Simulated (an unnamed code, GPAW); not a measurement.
# Pb2SO (model structure): what the settings do to the optical spectrum, part 2 of 2

How far do the settings move the optical read-outs of Pb2SO (model structure)? The cell was made here by substitution or stacking, whether or not such a phase is known. It was built so: 1 of the 2 S atoms of the cell replaced by O in the Cmcm structure of PbS. The cell is first relaxed with the unnamed code.

GPAW 26.7.0; DFT, LDA, plane-wave PAW (GPAW data sets), scalar-relativistic, RPA, optical limit.

So far. Step 5 (Dielectric function, RPA): The most distinct maxima of the Im ε (E ∥ x) lie at 1.35 and 2.66 eV, the highest at 2.66 eV. Step 6 (Carrier damping, 0.4 eV): The centre of weight of the strongest loss peak stays at 15.8 eV.

## 8. Broadening, 0.5 eV

The broadening is typed; it stands in for lifetimes and for the finite mesh, and it sets peak heights.

Input file df.py:

```python
from gpaw.response.df import DielectricFunction

df = DielectricFunction('full.gpw', frequencies={'type': 'nonlinear', 'domega0': 0.03, 'omega2': 8},
                        ecut=50,
                        eta=0.5,
                        nbands=61,
                        rate=0.1,
                        txt='df.txt')
for direction in ['x']:
    df.get_dielectric_function(xc='RPA', direction=direction, filename=f'df_{direction}.csv')
```

Launch:

```sh
OMP_NUM_THREADS=1 python df.py
```

Numbers of over 12 decimals in the logs are rounded to 6 here.

Log:

```text
Using integrator: PointIntegrator
NonLinearFrequencyDescriptor(from 0.000 to 49.084 eV, 463 points)
Nonperiodic BCs:  [False False False]
Using integrator: PointIntegrator
NonLinearFrequencyDescriptor(from 0.000 to 49.084 eV, 463 points)
Nonperiodic BCs:  [False False False]
Using integrator: PointIntegrator

Calculating chi0 body with:
    Ground state adapter containing:
    Number of spins: 1
    Number of kpoints: 800
    Number of irreducible kpoints: 227
    Number of completely occupied states: 19
    Number of partially occupied states: 21

[...]
Integral kind: spectral function wings

Calculating drude chi0 with:
    Number of frequency points:463
    Plasma frequency decay rate: 0.1 eV

    Ground state adapter containing:
    Number of spins: 1
    Number of kpoints: 800
    Number of irreducible kpoints: 227
    Number of completely occupied states: 19
    Number of partially occupied states: 21

Symmetries of q_c:
    Direct symmetries (Uq -> q): 2
    Indirect symmetries (TUq -> q): 2
In total 4 allowed symmetries.

227 groups of equivalent kpoints. 71.625% reduction.

Integral kind: intraband
Plasma frequency:
[[0.93+0.j 0.  -0.j 0.  +0.j]
 [0.  -0.j 0.88+0.j 0.  -0.j]
 [0.  +0.j 0.  -0.j 0.55+0.j]]
```

The runs together. Table of Im ε by photon energy; read off at these points:

| photon energy (eV) | base run | broadening, 0.5 eV |
| --- | --- | --- |
| 1.0 | 8.70 | 7.47 |
| 1.3 | 11.8 | 8.90 |
| 2.0 | 9.39 | 10.2 |
| 2.7 | 18.1 | 13.8 |
| 2.8 | 17.5 | 13.9 |
| 3.0 | 16.4 | 13.6 |
| 4.0 | 12.3 | 11.0 |
| 5.0 | 7.61 | 7.43 |
| 6.0 | 5.25 | 5.13 |
| 7.0 | 2.80 | 3.21 |
| 8.0 | 2.50 | 2.53 |
| 9.0 | 2.20 | 2.20 |
| 10.0 | 2.02 | 2.01 |
| 11.0 | 1.62 | 1.68 |
| 12.0 | 1.26 | 1.34 |
| 13.0 | 1.18 | 1.16 |
| 14.0 | 0.903 | 0.917 |
| 15.0 | 0.602 | 0.663 |
| 16.0 | 0.452 | 0.523 |
| 17.0 | 0.427 | 0.488 |
| 18.0 | 0.523 | 0.538 |
| 19.0 | 0.537 | 0.558 |
| 20.0 | 0.566 | 0.579 |
| 21.0 | 0.660 | 0.627 |
| 22.0 | 0.586 | 0.581 |
| 23.0 | 0.512 | 0.495 |
| 24.0 | 0.328 | 0.359 |

The most distinct maxima of the Im ε (base run) lie at 1.35 and 2.66 eV, the highest at 2.66 eV.

## 9. Coarser mesh, 4×4×4

The spectrum is a sum over the zone, so the mesh is the first thing to converge.

This step: DFT, LDA, plane-wave PAW (GPAW data sets), scalar-relativistic, bands at fixed density (GPAW 26.7.0).

Input file nscf.py:

```python
from ase.dft.bandgap import bandgap
from gpaw import GPAW, FermiDirac

calc = GPAW('gs.gpw').fixed_density(kpts={'size': (4, 4, 4), 'gamma': True}, nbands=67, convergence={'bands': 61},
                                    occupations=FermiDirac(0.05), txt='nscf.txt')
print('gap (eV)', bandgap(calc, output=None)[0])
print('direct gap (eV)', bandgap(calc, direct=True, output=None)[0])
print('top band over the Fermi level (eV)', min(calc.get_eigenvalues(kpt=k)[60] for k in range(len(calc.get_ibz_k_points()))) - calc.get_fermi_level())
calc.write('full.gpw', mode='all')
```

Launch:

```sh
OMP_NUM_THREADS=1 python nscf.py
```

Log:

```text
Diagonalizing LCAO Hamiltonian
Converting LCAO to pw mode
convergence criteria:
- Maximum integral of absolute [eigenst]ate change: 4e-08 eV^2 / valence electron
maximum number of iterations: 150

SCF iterations
|iter     |      energy | eigst |  dens |
|iter:   1||             | +3.45 |       |
|iter:   2||             | +2.27 |       |
|iter:   3||             | +1.25 |       |
[...]
|iter:  15||             | -6.82 |       |
|iter:  16||             | -7.23 |       |
|iter:  17||             | -7.57c|       |
SCF steps: 17
  __  _  _
 | _ |_)|_||  |
 |__||  | ||/\| - 26.7.0

Versions:
  Python: 3.12.14
  ASE:    3.29.0
  Numpy:  2.5.5
  Scipy:  1.18.1
  Libxc:  7.0.0

Input parameters:
  mode=PW(ecut=450.000000),
  convergence={'bands': 61},
  gpts=array([30, 30, 20]),
  kpts=MonkhorstPack(size=(4, 4, 4), gamma=True),
  maxiter=150,
  nbands=67,
  occupations=Occupations(name='fermi-dirac', width=0.05, fixmagmom=False),
  parallel={},
  xc=XC(name='LDA')

--- standard output ---
gap (eV) 0.0
direct gap (eV) 0.0
top band over the Fermi level (eV) 28.093148
```

## 10. Dielectric function on the coarser mesh, 4×4×4

This step: DFT, LDA, plane-wave PAW (GPAW data sets), scalar-relativistic, RPA, optical limit (GPAW 26.7.0).

Edit df.py of step 8 so:

```diff
@@ -4,3 +4,3 @@
                         ecut=50,
-                        eta=0.5,
+                        eta=0.2,
                         nbands=61,
```

Launch:

```sh
OMP_NUM_THREADS=1 python df.py
```

Log:

```text
Using integrator: PointIntegrator
NonLinearFrequencyDescriptor(from 0.000 to 48.709 eV, 462 points)
Nonperiodic BCs:  [False False False]
Using integrator: PointIntegrator
NonLinearFrequencyDescriptor(from 0.000 to 48.709 eV, 462 points)
Nonperiodic BCs:  [False False False]
Using integrator: PointIntegrator

Calculating chi0 body with:
    Ground state adapter containing:
    Number of spins: 1
    Number of kpoints: 64
    Number of irreducible kpoints: 24
    Number of completely occupied states: 19
    Number of partially occupied states: 21

[...]
Integral kind: spectral function wings

Calculating drude chi0 with:
    Number of frequency points:462
    Plasma frequency decay rate: 0.1 eV

    Ground state adapter containing:
    Number of spins: 1
    Number of kpoints: 64
    Number of irreducible kpoints: 24
    Number of completely occupied states: 19
    Number of partially occupied states: 21

Symmetries of q_c:
    Direct symmetries (Uq -> q): 2
    Indirect symmetries (TUq -> q): 2
In total 4 allowed symmetries.

24 groups of equivalent kpoints. 62.5% reduction.

Integral kind: intraband
Plasma frequency:
[[0.02-0.j 0.  -0.j 0.  -0.j]
 [0.  -0.j 0.02+0.j 0.  +0.j]
 [0.  -0.j 0.  +0.j 0.01-0.j]]
```

Read-outs, printed or worked out from the files:

| Quantity | Value |
| --- | --- |
| centre of weight of the strongest loss peak in the window | 15.65 eV |

The sum runs over mesh points 0.43 Å⁻¹ apart with no interpolation, so peaks are partly noise of the mesh, and the Drude plasma energy, a sum over the Fermi surface, isn't converged.

The runs together. Table of Im ε by photon energy; read off at these points:

| photon energy (eV) | base run | dielectric function on the coarser mesh, 4×4×4 |
| --- | --- | --- |
| 1.0 | 8.70 | 2.00 |
| 1.3 | 11.8 | 6.21 |
| 2.0 | 9.39 | 4.77 |
| 2.7 | 18.1 | 6.70 |
| 3.0 | 16.4 | 10.8 |
| 3.4 | 13.6 | 23.2 |
| 4.0 | 12.3 | 13.5 |
| 5.0 | 7.61 | 6.65 |
| 6.0 | 5.25 | 5.11 |
| 7.0 | 2.80 | 2.66 |
| 8.0 | 2.50 | 2.63 |
| 9.0 | 2.20 | 1.75 |
| 10.0 | 2.02 | 2.10 |
| 11.0 | 1.62 | 1.75 |
| 12.0 | 1.26 | 1.10 |
| 13.0 | 1.18 | 1.13 |
| 14.0 | 0.903 | 0.867 |
| 15.0 | 0.602 | 0.662 |
| 16.0 | 0.452 | 0.469 |
| 17.0 | 0.427 | 0.390 |
| 18.0 | 0.523 | 0.533 |
| 19.0 | 0.537 | 0.498 |
| 20.0 | 0.566 | 0.615 |
| 21.0 | 0.660 | 0.643 |
| 22.0 | 0.586 | 0.627 |
| 23.0 | 0.512 | 0.457 |
| 24.0 | 0.328 | 0.340 |

The centre of weight of the strongest loss peak goes from 15.8 to 15.6 eV.

## 11. What came out

```yaml
centre_of_weight_of_the_strongest_loss_peak_in_the_window_first_axis: 15.8 eV
```

In words: The centre of weight of the loss peak changes by under 1 % in “dielectric function on the coarser mesh, 4×4×4” and “carrier damping, 0.4 eV”. The carriers' damping of 0.1 eV is typed, not computed; it shapes the response at the lowest energies. Spin-orbit coupling is left out although heavy atoms are present. In this version of GPAW the matrix elements of the optical limit are incomplete, which can lower ε − 1 by up to a tenth where first-row anions or d states rule, and shift it by more in d metals. GPAW's carrier term has the form −ωp²/(ω + i·rate)², which damps like twice the rate and fails at low energy, so the curves leave the lowest energies out. In the base run the sum runs over mesh points 0.20 Å⁻¹ apart with no interpolation, so peaks are partly noise of the mesh, and the Drude plasma energy, a sum over the Fermi surface, isn't converged.

[Machine, clock and banner lines and Python warnings are left out of the logs.]

[Logs are printed without paths, hosts, clocks, repeated set-up lines and the standing remarks that a program may print on its own settings, such as how far it seeks lower states.]

[Hosts, paths, dates, database ids (printed as entryN), source tags and the programs' standing remarks are cut or masked in the printed files.]
